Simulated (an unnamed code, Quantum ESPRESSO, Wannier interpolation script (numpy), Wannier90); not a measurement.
# MgCd: spin Hall conductivity from Wannier functions, part 2 of 2

Wanted: a Wannier model of MgCd with spin–orbit coupling and its spin Hall conductivity.

Quantum ESPRESSO and Wannier90; PBE, plane waves, spinors with spin–orbit coupling; Wannier interpolation.

So far. Step 2 (Self-consistent run): The run, held to time reversal, converged; its Fermi energy lies at 10.96 eV on this program's zero.

## Step 7: Check of the interpolation

Level of this step: PBE plane-wave DFT on spinors with spin-orbit coupling, PseudoDojo norm-conserving fully relativistic potentials; Wannier interpolation (Wannier90).

Before any sum the model is held against the path.

Contents of w.win:

```
(the same file with)
geninterp = true
```

The run is started by

```
$ OMP_NUM_THREADS=1 postw90.x w > geninterp.out
```

What it wrote:

```text
[excerpt: banners, tables of k-points and intermediate centres left out]
                                    SYSTEM
                                    ------
                              Lattice Vectors (Ang)
                    a_1     3.473096   0.000000   0.000000
                    a_2     0.000000   3.473096   0.000000
                    a_3     0.000000   0.000000   3.473096
                   Unit Cell Volume:      41.89387  (Ang^3)
                        Reciprocal-Space Vectors (Ang^-1)
                    b_1     1.809102   0.000000   0.000000
                    b_2     0.000000   1.809102   0.000000
                    b_3     0.000000   0.000000   1.809102
 *----------------------------------------------------------------------------*
 |   Site       Fractional Coordinate          Cartesian Coordinate (Ang)     |
 +----------------------------------------------------------------------------+
 | mg   1   0.50000   0.50000   0.50000   |    1.73655   1.73655   1.73655    |
 | cd   1   0.00000   0.00000   0.00000   |    0.00000   0.00000   0.00000    |
 *----------------------------------------------------------------------------*
 *-------------------------------- POSTW90 -----------------------------------*
 |  Number of Wannier Functions               :                26             |
 |  Number of electrons per state             :                 1             |
 |  Scissor shift applied to conduction bands :             0.000             |
 |  Number of valence bands                   :       not defined             |
 |  Fermi energy (eV)                         :             0.000             |
 |  Output verbosity (1=low, 5=high)          :                 1             |
 |  Timing Level (1=low, 5=high)              :                 1             |
[... cut ...]
 |  Global interpolation k-points defined     :                 F             |
 *----------------------------------------------------------------------------*
 *----------------------------------------------------------------------------*
 *------------------------Generic Band Interpolation--------------------------*
 |  Compute Properties at given k-points      :                 T             |
 |  Calculate band gradients                  :                 F             |
 |  Write data into a single file             :                 T             |
 *----------------------------------------------------------------------------*
 *---------------------------------- K-MESH ----------------------------------*
 +----------------------------------------------------------------------------+
 |                    Distance to Nearest-Neighbour Shells                    |
 |                    ------------------------------------                    |
 |          Shell             Distance (Ang^-1)          Multiplicity         |
 |          -----             -----------------          ------------         |
 +----------------------------------------------------------------------------+
 | The b-vectors are chosen automatically                                     |
 | The following shells are used:                       1                     |
 +----------------------------------------------------------------------------+
 |                        Shell   # Nearest-Neighbours                        |
 |                        -----   --------------------                        |
 |                          1               6                                 |
 +----------------------------------------------------------------------------+
 | Completeness relation is fully satisfied [Eq. (B1), PRB 56, 12847 (1997)]  |
 +----------------------------------------------------------------------------+
 |                  b_k Vectors (Ang^-1) and Weights (Ang^2)                  |
 |                  ----------------------------------------                  |
 |            No.         b_k(x)      b_k(y)      b_k(z)        w_b           |
 |            ---        --------------------------------     --------        |
 +----------------------------------------------------------------------------+
 |                           b_k Directions (Ang^-1)                          |
 |                           -----------------------                          |
 |            No.           x           y           z                         |
 |            ---        --------------------------------                     |
 +----------------------------------------------------------------------------+
 Reading restart information from file w.chk :
 written on   at 00:30:19 ... done
 *---------------------------------------------------------------------------*
 |                      Generic Band Interpolation routines                  |
 *---------------------------------------------------------------------------*
 |                                All done.                                  |
 *---------------------------------------------------------------------------*
 *===========================================================================*
 *===========================================================================*
 All done: postw90 exiting
```

On 1 MPI rank of Intel Xeon Platinum 8488C (Sapphire Rapids), shared host.

Wannier model against the run's bands. The electronic bands at the labelled points (eV, zero at the Fermi level; # counts the bands kept):

| point | #1 | #2 | #3 | #4 | #5 | #6 | #7 | #8 |
| --- | --- | --- | --- | --- | --- | --- | --- | --- |
| Γ | -8.32 | -8.32 | 3.54 | 3.54 | 3.86 | 3.86 | 3.86 | 3.86 |
| halfway | -7.46 | -7.46 | -0.66 | -0.66 | 5.05 | 5.05 | 5.30 | 5.30 |
| X | -5.03 | -5.03 | -4.61 | -4.61 | 7.78 | 7.78 | 8.28 | 8.28 |
| halfway | -4.35 | -4.35 | -3.66 | -3.66 | 2.15 | 2.15 | 4.02 | 4.02 |
| M | -2.06 | -2.06 | -1.99 | -1.99 | -1.91 | -1.91 | 0.36 | 0.36 |
| halfway | -6.61 | -6.61 | -0.10 | -0.10 | 0.47 | 0.47 | 6.41 | 6.41 |
| Γ | -8.32 | -8.32 | 3.54 | 3.54 | 3.86 | 3.86 | 3.86 | 3.86 |
| halfway | -5.77 | -5.77 | 0.72 | 0.72 | 0.85 | 0.85 | 1.49 | 1.49 |
| R | 0.56 | 0.56 | 0.93 | 0.93 | 0.93 | 0.93 | 1.44 | 1.44 |
| halfway | -3.61 | -3.61 | -2.75 | -2.75 | 2.84 | 2.84 | 3.55 | 3.55 |
| X | -5.03 | -5.03 | -4.61 | -4.61 | 7.78 | 7.78 | 8.28 | 8.28 |

The same for DFT:

| point | #1 | #2 | #3 | #4 | #5 | #6 | #7 | #8 |
| --- | --- | --- | --- | --- | --- | --- | --- | --- |
| Γ | -8.32 | -8.32 | 3.54 | 3.54 | 3.86 | 3.86 | 3.86 | 3.86 |
| X | -5.03 | -5.03 | -4.61 | -4.61 | 6.31 | 6.31 | 6.62 | 6.62 |
| M | -2.06 | -2.06 | -1.99 | -1.99 | -1.91 | -1.91 | 0.36 | 0.36 |
| Γ | -8.32 | -8.32 | 3.54 | 3.54 | 3.86 | 3.86 | 3.86 | 3.86 |
| R | 0.56 | 0.56 | 0.93 | 0.93 | 0.93 | 0.93 | 1.44 | 1.44 |
| X | -5.03 | -5.03 | -4.61 | -4.61 | 6.31 | 6.31 | 6.62 | 6.62 |

Numbers from this step:

```yaml
miss_along_the_path_near_the_fermi_energy_r_m_s: 0.1403 eV
miss_along_the_path_near_the_fermi_energy_largest: 0.3664 eV
```

## Step 8: Interpolation on dense meshes

The spin Berry curvature peaks sharply where spin–orbit coupling splits states near the Fermi energy, so the sum is repeated on finer meshes, and a temperature smooths the occupation step.

A script takes Wannier90's subspace and gauge as they are, with no iterations of its own, and reads the exact spin matrices. Pairs of states closer than 0.02 eV are damped in the spin and orbital sums (the key broadening serves the optics alone). Meshes are rounded to multiples of the Wannier mesh, and the results are averaged over the point group, which imposes its zeros and equalities. The key l_leaves_out drops the listed p shells from the orbital operator. 

Contents of berry.in:

```
seed = w
model = wannier90
reduce_mesh = true
fermi_energy = 10.95869
temperature = 300
threads = 4
electrons = 14
meshes = 28 28 28  60 60 60  92 92 92
outer_window = 1.25 36.78
frozen_window = 1.25 13.96
l_leaves_out = 2 4  # p shells of the metals
broadening = 0.1
```

The run is started by

```
$ python berry.py berry.in
```

What it wrote:

```text
Wannier interpolation of Berry-phase quantities

 bands 54, functions 26, k-points 64 (4 4 4), neighbours 6
 states in the outer window: 48 to 52; frozen: 12 to 24
 subspace: Omega_I = 25.0370 A^2 [...]; least singular value of the projections 3.42e-01; [...]; share on the trial orbitals 0.9695
 total spread 42.0520 A^2
   n      centre (A)                     spread (A^2)
   1    1.7365    1.7365    1.7365     2.2103
   2    1.7365    1.7365    1.7365     2.2103
   3    1.7365    1.7365    1.7365     2.1383
   4    1.7365    1.7365    1.7365     2.1383
   5    1.7365    1.7365    1.7365     2.1383
   6    1.7365    1.7365    1.7365     2.1383
[...]
sums are averaged over 96 operations of the point group (48 with time reversal)
 Fermi level of the model for 14 electrons at 300 K: 10.8656 eV (-93 meV from the typed one)
 model ready after 2 s

 anomalous Hall conductivity at the Fermi level (S/cm)
   mesh            T = 0: yz          zx          xy    |  T: yz          zx          xy       seconds   points summed
   28   28   28          0.0         0.0         0.0  |         0.0         0.0         0.0       7.2     21952
   60   60   60          0.0         0.0         0.0  |         0.0         0.0         0.0       2.8      7680
   92   92   92          0.0         0.0         0.0  |         0.0         0.0         0.0       7.7     23296
 mesh 28 28 28: spin Hall z:xy x:yz y:zx      16.2      16.2      16.2; orbital     -56.7     -56.7     -56.7; Nernst   0.000   0.000   0.000
 mesh 60 60 60: spin Hall z:xy x:yz y:zx      23.3      23.3      23.3; orbital     -57.5     -57.5     -57.5; Nernst   0.000   0.000   0.000
 mesh 92 92 92: spin Hall z:xy x:yz y:zx      22.2      22.2      22.2; orbital     -57.5     -57.5     -57.5; Nernst   0.000   0.000   0.000
 largest part removed by the averaging on the shifted mesh 28 28 28 (noise of model and mesh): ahc 0, shc 9, ohc 2

 at the Fermi level, T = 300 K: states below 14.000, density of states 0.671 /eV a cell
[...]
plasma energies xx yy zz (eV):    8.758    8.758    8.758
[...]
spin Hall conductivity ((hbar/e) S/cm); rows current, columns field
   x         0.0        0.0        0.0
             0.0        0.0       22.2
             0.0      -22.2        0.0
   y         0.0        0.0      -22.2
             0.0        0.0        0.0
            22.2        0.0        0.0
   z         0.0       22.2        0.0
           -22.2        0.0        0.0
             0.0        0.0        0.0
 orbital (atom-centred) Hall conductivity ((hbar/e) S/cm); rows current, columns field
   x         0.0        0.0        0.0
             0.0        0.0      -57.5
             0.0       57.5        0.0
   y         0.0        0.0       57.5
             0.0        0.0        0.0
           -57.5        0.0        0.0
   z         0.0      -57.5        0.0
            57.5        0.0        0.0
             0.0        0.0        0.0
[...]
done after 20 s
```

Wall time 20 s (4 threads); peak memory 0.21 GiB; 76 s of CPU time.

The model misses the run's bands near the Fermi energy by more than 50 meV r.m.s. or 400 meV, so its sums are not taken as properties.

Read from the output:

```yaml
least_singular_value_of_the_projections: 0.3424
miss_along_the_path_near_the_fermi_energy_r_m_s: 0.1403 eV
miss_along_the_path_near_the_fermi_energy_largest: 0.3664 eV
```

## Step 9: Spin Hall conductivity by postw90

postw90 gives one component by its own formula, as a check of size and sign.

Contents of w.win:

```
(the same file with)
berry = true
berry_task = shc
shc_method = qiao
berry_kmesh = 24 24 24
shc_alpha = 1
shc_beta = 2
shc_gamma = 3
kubo_adpt_smr = false
kubo_smr_fixed_en_width = 0.02
fermi_energy_min = 9.9587
fermi_energy_max = 11.9587
fermi_energy_step = 0.1
```

The run is started by

```
$ OMP_NUM_THREADS=1 mpirun -n 4 postw90.x w > shc.out
```

What it wrote:

```text
[excerpt: banners, tables of k-points and intermediate centres left out]
                                    SYSTEM
                                    ------
                              Lattice Vectors (Ang)
                    a_1     3.473096   0.000000   0.000000
                    a_2     0.000000   3.473096   0.000000
                    a_3     0.000000   0.000000   3.473096
                   Unit Cell Volume:      41.89387  (Ang^3)
                        Reciprocal-Space Vectors (Ang^-1)
                    b_1     1.809102   0.000000   0.000000
                    b_2     0.000000   1.809102   0.000000
                    b_3     0.000000   0.000000   1.809102
 *----------------------------------------------------------------------------*
 |   Site       Fractional Coordinate          Cartesian Coordinate (Ang)     |
 +----------------------------------------------------------------------------+
 | mg   1   0.50000   0.50000   0.50000   |    1.73655   1.73655   1.73655    |
 | cd   1   0.00000   0.00000   0.00000   |    0.00000   0.00000   0.00000    |
 *----------------------------------------------------------------------------*
 *-------------------------------- POSTW90 -----------------------------------*
 |  Number of Wannier Functions               :                26             |
 |  Number of electrons per state             :                 1             |
 |  Scissor shift applied to conduction bands :             0.000             |
 |  Number of valence bands                   :       not defined             |
 |  Fermi energy     :      21 steps from    9.959 to   11.959 eV             |
 |  Output verbosity (1=low, 5=high)          :                 1             |
 |  Timing Level (1=low, 5=high)              :                 1             |
[... cut ...]
 +----------------------------------------------------------------------------+
 | Completeness relation is fully satisfied [Eq. (B1), PRB 56, 12847 (1997)]  |
 +----------------------------------------------------------------------------+
 |                  b_k Vectors (Ang^-1) and Weights (Ang^2)                  |
 |                  ----------------------------------------                  |
 |            No.         b_k(x)      b_k(y)      b_k(z)        w_b           |
 |            ---        --------------------------------     --------        |
 +----------------------------------------------------------------------------+
 |                           b_k Directions (Ang^-1)                          |
 |                           -----------------------                          |
 |            No.           x           y           z                         |
 |            ---        --------------------------------                     |
 +----------------------------------------------------------------------------+
 Reading restart information from file w.chk :
 written on   at 00:30:19 ... done
 Reading overlaps from w.mmn in get_AA_R
 Reading spin matrices from w.spn in get_SS_R : Created
 Reading spin matrices from w.spn in get_SHC_R : Created
 Reading overlaps from w.mmn in get_SHC_R
 Properties calculated in module  b e r r y
   * Spin Hall Conductivity
     Qiao's SHC (Phys.Rev.B 98.214402)
     Fermi energy scan
 Calculation started
 Interpolation grid: 24 24 24
 Using fixed smearing
       fixed smearing width    0.020 eV
 Output data files related to Spin Hall conductivity:
   * w-shc-fermiscan.dat
 All done: postw90 exiting
```

T = 0 K, mesh [24, 24, 24]. Spin Hall conductivity, z:xy against shift of the Fermi energy, zero at the Fermi energy typed for the model:

| shift of the Fermi energy (eV) | spin Hall conductivity, z:xy ((hbar/e) S/cm) |
| --- | --- |
| -1.000 | 95 |
| -0.900 | 29.8 |
| -0.800 | 66.3 |
| -0.700 | 81.3 |
| -0.600 | 22.7 |
| -0.500 | 60 |
| -0.400 | 64.6 |
| -0.300 | 20.1 |
| -0.200 | 24.7 |
| -0.100 | -23.7 |
| 0.000 | -40.8 |
| 0.100 | -279 |
| 0.200 | -703 |
| 0.300 | -101 |
| 0.400 | -702 |
| 0.500 | 18.1 |
| 0.600 | 45.9 |
| 0.700 | 6.1 |
| 0.800 | -803 |
| 0.900 | -117 |
| 1.000 | -135 |

The scan is centred on the Fermi energy typed for the model. At zero temperature and on this coarse mesh it is a rough check.

## Step 10: What came out

| Quantity | Value |
| --- | --- |
| Hall conductivities | none obtained |

No Hall value is taken from this chain: the model missed its limits, as told above.

[Logs and program files are shortened in this print: banners, set-up blocks, solver, clock and traceback lines can be left out without a mark of their own.]

[Logs are printed without paths, hosts, clocks, repeated set-up lines and the standing remarks that a program may print on its own settings, such as how far it seeks lower states.]

[Hosts, paths, dates, database ids (printed as entryN), source tags and the programs' standing remarks are cut or masked in the printed files.]

[Where a cell is said to come from a database of computed structures, the database is the Materials Project.]

[Lattice constants of own cells that a recipe calls measured were typed without a cited source.]

[This study's Quantum ESPRESSO runs used version 7.5.]
